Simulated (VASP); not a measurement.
# Levels of GaAs at Γ from a tight-binding model with free-atom term values

Zinc-blende GaAs has a direct gap at Γ, and this gap sets the wavelength of the light it emits and the photon energy at which strong absorption begins. Can the levels there be found from atomic levels, a bond length and two hoppings? The first attempt below contains an error, which a check exposes and which is then corrected.

## The model at Γ

Each atom carries one s and three p orbitals and couples only to its four nearest neighbours. At Γ all four neighbours enter with the same phase. The s-p couplings then cancel, because the four bond directions add to zero, and the s-s couplings add to $4V_{ss}$. Every bond has squared direction cosines of 1/3, so each p direction has the coupling

$$E_{xx}=\tfrac43V_{pp\sigma}+\tfrac83V_{pp\pi}.$$

What remains is a two-level problem for s and a like one for each p direction. With $\delta$ for half the difference of the atomic levels, the solutions lie at their mean, plus or minus $\sqrt{\delta^2+\text{coupling}^2}$.

The s-s hopping is fixed by the empty lattice. With equal atoms the s levels are $8|V_{ss}|$ apart, and the upper one belongs to the ⟨111⟩ plane waves. With $a=4d/\sqrt3$,

$$8|V_{ss}|=\frac{\hbar^2}{2m_0}\,3\left(\frac{2\pi}{a}\right)^2=\frac{\hbar^2}{2m_0}\,\frac{9\pi^2}{4d^2},\qquad |V_{ss}|=\frac{9\pi^2}{64}\,\frac{\hbar^2}{m_0d^2}.$$

The p-p coupling is carried over from Si, where $\delta=0$ and the two threefold levels are $2E_{xx}^0$ apart. Its scaling as $d^{-2}$ is an assumption.

| quantity | symbol | value | unit | origin |
| --- | --- | --- | --- | --- |
| bond length | $d$ | 2.448 | Å | from the cell |
| s level of As | $\varepsilon_s^a$ | −0.5237 | Ha | tabulated LDA level of the free atom (pymatgen's element data) |
| p level of As | $\varepsilon_p^a$ | −0.1975 | Ha | tabulated LDA level of the free atom (pymatgen's element data) |
| s level of Ga | $\varepsilon_s^c$ | −0.328 | Ha | tabulated LDA level of the free atom (pymatgen's element data) |
| p level of Ga | $\varepsilon_p^c$ | −0.1016 | Ha | tabulated LDA level of the free atom (pymatgen's element data) |
| bond length of Si | $d_0$ | 2.352 | Å | from the cell |
| separation of the threefold conduction and valence levels at Γ in Si | $2E_{xx}^0$ | 2.523 | eV | computed [1] |

[1] Computed: VASP 6.6.1, plane waves and PAW, Kohn-Sham DFT, LDA.

Constants: $\hbar^2/2m_0$ = 3.81 eV Å²; $E_h$ = 27.211 eV.

Starting structures of one or more of the runs came from the Crystallography Open Database.

## The s-s coupling, first attempt

The formula for the hopping, with the tabulated constant and the bond length, gives

$$4|V_{ss}|=4\times\frac{9\pi^2}{64}\times\frac{3.810\ \text{eV Å}^2}{(2.448\ \text{Å})^2}=3.530\ \text{eV}.$$

Before the atomic levels are added, the hopping can be tested against the plane-wave level that defined it. That level lies at

$$3.810\times\frac{9\pi^2}{4\times2.448^2}\approx14\ \text{eV},$$

whereas $8|V_{ss}|$ comes out as 3.530 + 3.530 = 7.060 eV. The matched level is missed by a factor of two.

The fault is in the constant. The coefficient $9\pi^2/64$ belongs to $\hbar^2/m_0d^2$, but 3.810 eV Å² is $\hbar^2/2m_0$. The units are the same, so a check of units could not reveal it. With the missing factor,

$$4|V_{ss}|=4\times\frac{9\pi^2}{64}\times\frac{2\times3.810}{2.448^2}=7.059\ \text{eV},$$

and twice this value recovers the plane-wave level.

## The levels

For the s levels, half the atomic difference and the resulting separation are

$$\delta_s=\frac{(-0.3280+0.5237)\times27.211}{2}=2.663\ \text{eV},$$

$$\Gamma_{1c}-\Gamma_{1v}=2\sqrt{2.663^2+7.059^2}=15.09\ \text{eV}.$$

For the p levels,

$$E_{xx}=\frac{2.523}{2}\left(\frac{2.352}{2.448}\right)^2=1.164\ \text{eV},$$

$$\delta_p=\frac{(-0.1016+0.1975)\times27.211}{2}=1.305\ \text{eV},$$

$$\Gamma_{15c}-\Gamma_{15v}=2\sqrt{1.305^2+1.164^2}=3.497\ \text{eV}.$$

The mean p level lies above the mean s level by

$$\frac{(-0.1975-0.1016+0.5237+0.3280)\times27.211}{2}=7.518\ \text{eV}.$$

The valence width runs from the bonding s level to the bonding p level:

$$W=7.518-\frac{3.497}{2}+\frac{15.09}{2}=13.31\ \text{eV}.$$

The s-like conduction level therefore lies above the valence top by

$$E_0=15.09-13.31=1.780\ \text{eV}.$$

The polarity of the valence top is

$$\alpha_p=\frac{\delta_p}{\sqrt{\delta_p^2+E_{xx}^2}}=\frac{1.305}{3.497/2}=0.75.$$

This is the rate at which the bonding level falls as $\delta_p$ grows, and hence the difference between its weights on As and Ga. About seven eighths of the state sits on As.

A free-electron gas with eight electrons per cell of volume $a^3/4=45.17$ Å³ gives a second estimate of the width:

$$E_F=3.810\times\left(\frac{3\pi^2\times8}{45.17}\right)^{2/3}=11.50\ \text{eV}.$$

## Against the Kohn-Sham bands

| quantity | by hand | reference | unit | hand value less reference |
| --- | --- | --- | --- | --- |
| separation of the s-like levels, against the Kohn-Sham bands | 15.09 | 13.10 (a) | eV | +1.99 (+15.2 %) |
| separation of the p-like levels | 3.497 | 3.627 (a) | eV | −0.13 (−3.6 %) |
| valence width, tight binding | 13.31 | 12.78 (a) | eV | +0.53 (+4.1 %) |
| valence width, free electrons | 11.50 | 12.78 (a) | eV | −1.28 (−10.0 %) |
| s-like conduction level | 1.780 | 0.3193 (a) | eV | +1.46 |

(a) Full calculation, as in [1].

The reference is a computed LDA band structure, not a measurement. It leaves out spin-orbit coupling, as the model does. Its settings also differ from those of the Si calculation that supplies the p-p coupling: the PAW datasets for Ga and As were generated for the PBE functional, the one for Si for LDA, and the k mesh for GaAs was coarser. How much these choices shift the GaAs levels is not determined here. The model gives the order of the levels and the large separations, but not a usable gap.

The excess in the s separation comes from the hopping. The part $8|V_{ss}|$ alone, about 14 eV, already exceeds the whole reference separation, so no change in the atomic s levels could remove the miss. Yet the empty-lattice rule for $V_{ss}$ does not fail everywhere: for Si, where $\delta=0$, it puts the s levels about 15 eV apart, and the full calculation gives nearly the same. The absence of a crystal potential from the empty lattice is therefore not enough to explain the miss, and the comparison does not settle why the rule overshoots in GaAs.

Half of this excess, about 1.0 eV, enters the width and half enters $E_0$. The printed levels also show that the model places the mean p level about 0.5 eV too close to the mean s level. This error narrows the width and raises $E_0$. In the width the two errors partly cancel, which is why it looks good; in $E_0$ they add.

The second error has a likely source in the free-atom levels, which lack the relativistic lowering of s. Including it would move the mean s level away from the mean p level, which is the right direction. Repulsion between the filled Ga d shell and the valence top, also missing from the model, acts in the same direction on the width and on $E_0$.

The p separation is a milder test, since its coupling comes from Si computed with the same functional, though not with matching datasets and mesh. The miss of 0.13 eV can therefore not be charged to the model alone. Leaving out the $d^{-2}$ scaling would raise the separation by about 0.1 eV, as much as the miss itself, so the comparison does not confirm that scaling.

LDA places the conduction levels too low against experiment, so the miss in $E_0$ is not a miss against a measured gap. Closer agreement with a measurement would still be no success of the model, which raises this level above the LDA one for unrelated reasons.

## What limits the accuracy

The limiting input is $V_{ss}$. Near the present values the s separation grows as about the 0.9 power of $|V_{ss}|$. Matching the reference separation would take a hopping about 15 % smaller, which would lower both $W$ and $E_0$ by about 1 eV. The bond length matters much less: an error of 1 % changes the hopping by 2 % and $E_0$ by between 0.1 and 0.2 eV.

For GaAs the model comes within a tenth of this LDA reference in the valence width and the p separation, in the width partly because errors cancel. It does not give a usable gap. Conduction levels away from Γ, where the omitted orbitals and second neighbours also matter, should not be taken from it.

Wall times in the study that this comes from, which may hold more runs than are used here (VASP, LDA, 2 atoms), on shared hosts:

| run | formula | k-mesh | cutoff | hardware | wall time |
| --- | --- | --- | --- | --- | --- |
| SCF and bands | GaAs | 4×4×4 | 400 eV | 4 MPI ranks of AMD EPYC 7R43 (Zen 3) | 35 s |
| relaxation of atoms | Si | 8×8×8 | 350 eV | 8 MPI ranks of AMD EPYC 7R43 (Zen 3) | 2 s |
| SCF and bands | Si | 8×8×8 | 350 eV | 8 MPI ranks of AMD EPYC 7R43 (Zen 3) | 5.2 s |
